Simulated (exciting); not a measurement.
## HfPbO3: the O K edge from the Bethe–Salpeter equation

Wanted: the near-edge spectrum and the bound core excitons at the O K edge of HfPbO3.

Calculated with exciting sodium; X-ray absorption, core-level Bethe-Salpeter equation, exchange and statically screened direct term, Tamm-Dancoff, all-electron LAPW+lo LDA.

## (1) Set-up

Symmetry: Pm-3m, No. 221, cubic system. The conventional cell has a = 4.155 Å, b = 4.155 Å, c = 4.155 Å, α = 90.00°, β = 90.00°, γ = 90.00°. Nearest to Pb lie 12 O at 2.94 Å. Nearest to Hf lie 6 O at 2.08 Å. Nearest to O lie 2 Hf at 2.08 Å. Farther neighbours and most contacts between anions are not listed.

As a file:

```xyz
5
Lattice="4.1555 0.0000 0.0000 0.0000 4.1555 0.0000 0.0000 0.0000 4.1555" Properties=species:S:1:pos:R:3 pbc="T T T"
Pb    0.0000    0.0000    0.0000
Hf    2.0777    2.0777    2.0777
O     2.0777    2.0777    0.0000
O     2.0777    0.0000    2.0777
O     0.0000    2.0777    2.0777
```

Differences between curves are given as r.m.s. difference over r.m.s. height.

## (2) The self-consistent potential

The species files are the program's own, with muffin-tin radii set in the input.

input.xml reads:

```
<input>
  <title>HfPbO3</title>
  <structure speciespath="." autormt="false" epslat="1.0e-5">
    <crystal>
      <basevect>7.8527210046 0.0000000000 0.0000000000</basevect>
      <basevect>0.0000000000 7.8527210046 0.0000000000</basevect>
      <basevect>0.0000000000 0.0000000000 7.8527210046</basevect>
    </crystal>
    <species speciesfile="Pb.xml" rmt="2.300">
      <atom coord="0.0000000000 0.0000000000 0.0000000000"/>
    </species>
    <species speciesfile="Hf.xml" rmt="2.208">
      <atom coord="0.5000000000 0.5000000000 0.5000000000"/>
    </species>
    <species speciesfile="O.xml" rmt="1.601">
      <atom coord="0.5000000000 0.5000000000 0.0000000000"/>
      <atom coord="0.5000000000 0.0000000000 0.5000000000"/>
      <atom coord="0.0000000000 0.5000000000 0.5000000000"/>
    </species>
  </structure>
  <groundstate do="fromscratch" xctype="LDA_PW" ngridk="4 4 4" rgkmax="7" gmaxvr="14" nempty="8" swidth="0.001" maxscl="100" epsengy="1e-5"/>
</input>
```

Started as:

```
> OMP_NUM_THREADS=1 mpirun -n 2 exciting
```

Log:

```text
EXCITING SODIUM started
********************************************************************************
* Ground-state run starting from atomic densities                              *
********************************************************************************
+ Starting initialization                                                      +
 Lattice vectors (cartesian) :
      7.8527210046      0.0000000000      0.0000000000
      0.0000000000      7.8527210046      0.0000000000
      0.0000000000      0.0000000000      7.8527210046
 Reciprocal lattice vectors (cartesian) :
      0.8001284273      0.0000000000      0.0000000000
      0.0000000000      0.8001284273      0.0000000000
      0.0000000000      0.0000000000      0.8001284273
 Unit cell volume                           :     484.2398246991
 Brillouin zone volume                      :       0.5122466199
 Species :    1 (Pb)
     parameters loaded from                 :    Pb.xml
     name                                   :    lead
     nuclear charge                         :     -82.00000000
     electronic charge                      :      82.00000000
     atomic mass                            :  377702.49410000
     muffin-tin radius                      :       2.30000000
     # of radial points in muffin-tin       :     600
     atomic positions (lattice) :
       1 :   0.00000000  0.00000000  0.00000000
 Species :    2 (Hf)
     parameters loaded from                 :    Hf.xml
     name                                   :    hafnium
     nuclear charge                         :     -72.00000000
     electronic charge                      :      72.00000000
     atomic mass                            :  325367.36570000
     muffin-tin radius                      :       2.20800000
     # of radial points in muffin-tin       :     600
     atomic positions (lattice) :
       1 :   0.50000000  0.50000000  0.50000000
 Species :    3 (O)
     parameters loaded from                 :    O.xml
     name                                   :    oxygen
     nuclear charge                         :      -8.00000000
     electronic charge                      :       8.00000000
     atomic mass                            :   29165.12203000
     muffin-tin radius                      :       1.60100000
     # of radial points in muffin-tin       :     250
     atomic positions (lattice) :
       1 :   0.50000000  0.50000000  0.00000000
       2 :   0.50000000  0.00000000  0.50000000
       3 :   0.00000000  0.50000000  0.50000000
 Total number of atoms per unit cell        :       5
 Spin treatment                             :    spin-unpolarised
 Number of Bravais lattice symmetries       :      48
 Number of crystal symmetries               :      48
 k-point grid                               :       4    4    4
 Total number of k-points                   :      10
 k-point set is reduced with crystal symmetries
 R^MT_min * |G+k|_max (rgkmax)              :       7.00000000
 Species with R^MT_min                      :       3 (O)
 Maximum |G+k| for APW functions            :       4.37226733
 Maximum |G| for potential and density      :      14.00000000
 G-vector grid sizes                        :      36    36    36
 Total number of G-vectors                  :   22575
 Maximum angular momentum used for
     APW functions                          :       8
     computing H and O matrix elements      :       8
     potential and density                  :       8
     inner part of muffin-tin               :       2
 Total nuclear charge                       :    -178.00000000
 Total electronic charge                    :     178.00000000
 Total core charge                          :     120.00000000
 Total valence charge                       :      58.00000000
 Number of empty states                     :       8
 Total number of valence states             :      38
 Maximum Hamiltonian size                   :     745
 Maximum number of plane-waves              :     692
 Total number of local-orbitals             :      53
 Exchange-correlation type                  :       3
     Perdew-Wang, Phys. Rev. B 45, 13244 (1992)
 Smearing scheme                            :    Gaussian
 Smearing width                             :       0.00100000
 Using multisecant Broyden potential mixing
+ Ending initialization                                                        +
********************************************************************************
* Groundstate module started                                                   *
********************************************************************************
 Output level for this task is set to normal
+ Self-consistent loop started                                                 +
 Density and potential initialised from atomic data
+ SCF iteration number :    1                                                  +
 Total energy                               :    -36204.89416557
 _______________________________________________________________
 Fermi energy                               :         0.22851591
 Kinetic energy                             :     41470.72181590
 Coulomb energy                             :    -76970.90440746
 Exchange energy                            :      -686.93777491
 Correlation energy                         :       -17.77379910
 DOS at Fermi energy (states/Ha/cell)       :         0.00000000
 Electron charges :
     core                                   :       120.00000000
     core leakage                           :         0.01263878
     valence                                :        58.00000000
     interstitial                           :         7.51567265
     charge in muffin-tin spheres :
                  atom     1    Pb          :        78.66959387
                  atom     2    Hf          :        68.50420726
                  atom     3     O          :         7.77017541
                  atom     4     O          :         7.77017541
                  atom     5     O          :         7.77017541
     total charge in muffin-tins            :       170.48432735
     total charge                           :       178.00000000
 Estimated fundamental gap                  :         0.17196350
        valence-band maximum at    3      0.5000  0.0000  0.0000
     conduction-band minimum at    3      0.5000  0.0000  0.0000
[... further iterations ...]
| Convergence targets achieved. Performing final SCF iteration                 +
 Total energy                               :    -36230.90479077
 _______________________________________________________________
 Fermi energy                               :         0.25670457
 Kinetic energy                             :     41446.87027457
 Coulomb energy                             :    -76973.74496131
 Exchange energy                            :      -686.29046319
 Correlation energy                         :       -17.73964084
 DOS at Fermi energy (states/Ha/cell)       :         0.00000000
 Electron charges :
     core                                   :       120.00000000
     core leakage                           :         0.01233133
     valence                                :        58.00000000
     interstitial                           :         8.70119177
     charge in muffin-tin spheres :
                  atom     1    Pb          :        78.95080870
                  atom     2    Hf          :        68.91145865
                  atom     3     O          :         7.14551363
                  atom     4     O          :         7.14551363
                  atom     5     O          :         7.14551363
     total charge in muffin-tins            :       169.29880823
     total charge                           :       178.00000000
 Estimated fundamental gap                  :         0.08413838
        valence-band maximum at    6      0.5000  0.5000  0.0000
     conduction-band minimum at    3      0.5000  0.0000  0.0000
+ Self-consistent loop stopped                                                 +
 STATE.OUT is written
********************************************************************************
* Groundstate module stopped                                                   *
********************************************************************************
 Total time spent (seconds)                 :       268.78
- CAUTION! Warnings have been written in file WARNING.OUT !                    -
| EXCITING SODIUM stopped                                                      =
```

Run time: 4.5 min. Hardware: 2 MPI ranks of Intel Xeon at 2.50GHz (Skylake/Cascade Lake), shared host.

The warnings file holds hints only, no warning.

The mesh shows a gap of 2.29 eV. Core levels (Dirac, from the valence top):

```tsv
atom	level	energy (eV)
O	1s1/2	-499.9
```

## (3) A richer basis for the empty states

Each species file gets more local orbitals, built from u and its energy derivative at 0.15 Ha and u at 0.9 Ha.

input.xml is that of step 2.

SPECIES.xml, added lines reads:

```
<lo l="L">  <!-- L = 0, 1, 2, and 3 from Cs on -->
  <wf matchingOrder="0" trialEnergy="0.1500" searchE="false"/>
  <wf matchingOrder="1" trialEnergy="0.1500" searchE="false"/>
  <wf matchingOrder="0" trialEnergy="0.9000" searchE="false"/>
</lo>
```

Started as:

```
> OMP_NUM_THREADS=1 mpirun -n 2 exciting
```

Log:

```text
EXCITING SODIUM started
********************************************************************************
* Ground-state run starting from atomic densities                              *
********************************************************************************
+ Starting initialization                                                      +
[... lattice and species ...]
 Spin treatment                             :    spin-unpolarised
 Number of Bravais lattice symmetries       :      48
[...]
+ Self-consistent loop stopped                                                 +
 STATE.OUT is written
********************************************************************************
* Groundstate module stopped                                                   *
********************************************************************************
 Total time spent (seconds)                 :       251.55
- CAUTION! Warnings have been written in file WARNING.OUT !                    -
| EXCITING SODIUM stopped                                                      =
[key lines of the parts left out:]
Total energy                               :    -36230.90599462
Fermi energy                               :         0.25692252
```

Elapsed: 4.2 min, on 2 MPI ranks.

Against the first ground state the total energy moves by -7 meV an atom and the gap by 0.00 eV.

(Part 1 of 3 ends here.)

[Banner, clock and machine lines of the logs are left out without a mark of their own.]

[Logs are printed without paths, hosts, clocks, repeated set-up lines and the standing remarks that a program may print on its own settings, such as how far it seeks lower states.]

[Hosts, paths, dates, database ids (printed as entryN), source tags and the programs' standing remarks are cut or masked in the printed files.]
